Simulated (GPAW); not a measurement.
Entries from a set of simulations; values are calculated unless marked as measured.

```
! title: Ag2O3 (Pn-3m): the Ag L₃ absorption edge
! method: X-ray absorption from dipole matrix elements to empty bands, plane-wave PAW RPBE (and 1 further level or step)
! program: GPAW 26.7.0
! settings of one run: absorber element Ag, edge L3, core hole XCH, cutoff 500 eV, 5×5×5 k-mesh, smearing width 0.1 eV, charge keyword -1 e, hole distance 4.904 Å, k mesh spectrum 5×5×5, empty bands 73, core width tabulated 2.4 eV
! cost: 5 runs, 6.1 min in all on 2 MPI ranks of Arm Neoverse V2, shared host (the runs of this entry)
! notes: Only the L₃ part is meant: spin–orbit coupling of the core level isn’t computed and the L₂ copy isn’t added. The script folds with a Gaussian, whereas the core hole’s own line is a Lorentzian, so the onset is too steep and the first peak too high. The unit cell’s mesh shows no gap over 0.35 eV. That is right for a metallic compound; for a small-gap or correlated insulator it would be the fault of the functional or of the assumed magnetic order, and the hole would be screened too well. The holes are only 4.9 Å apart, so the shape is probably not converged with cell size; no larger cell was run here. The structure is a published determination, not relaxed.
! absorber and edge: Ag L₃, atom 1 of the ground-state input (counted from 1)
! surroundings: 6 O at 2.12 Å (6-fold, site symmetry -3m)
! highest intensity below 24 eV: 19.0 eV above the zero, height 2.62
CELL_PARAMETERS angstrom
4.90400 0.00000 0.00000
0.00000 4.90400 0.00000
0.00000 0.00000 4.90400
ATOMIC_POSITIONS crystal
Ag 0.75000 0.25000 0.75000
Ag 0.75000 0.75000 0.25000
Ag 0.25000 0.75000 0.75000
Ag 0.25000 0.25000 0.25000
O 0.00000 0.00000 0.50000
O 0.00000 0.50000 0.50000
O 0.50000 0.50000 0.00000
O 0.00000 0.50000 0.00000
O 0.50000 0.00000 0.50000
O 0.50000 0.00000 0.00000
```

[Logs are printed without paths, hosts, clocks, repeated set-up lines and the standing remarks that a program may print on its own settings, such as how far it seeks lower states.]

[Hosts, paths, dates, database ids (printed as entryN), source tags and the programs' standing remarks are cut or masked in the printed files.]

[Lists of maxima count a maximum above −3 eV only where it reaches 4 % of the highest in the window and stands out from its surroundings by 2 % of it (1.5 % where it reaches 55 %); shoulders and weaker maxima are passed over, and of the rest the first, up to two pre-edge ones and the few strongest are named.]
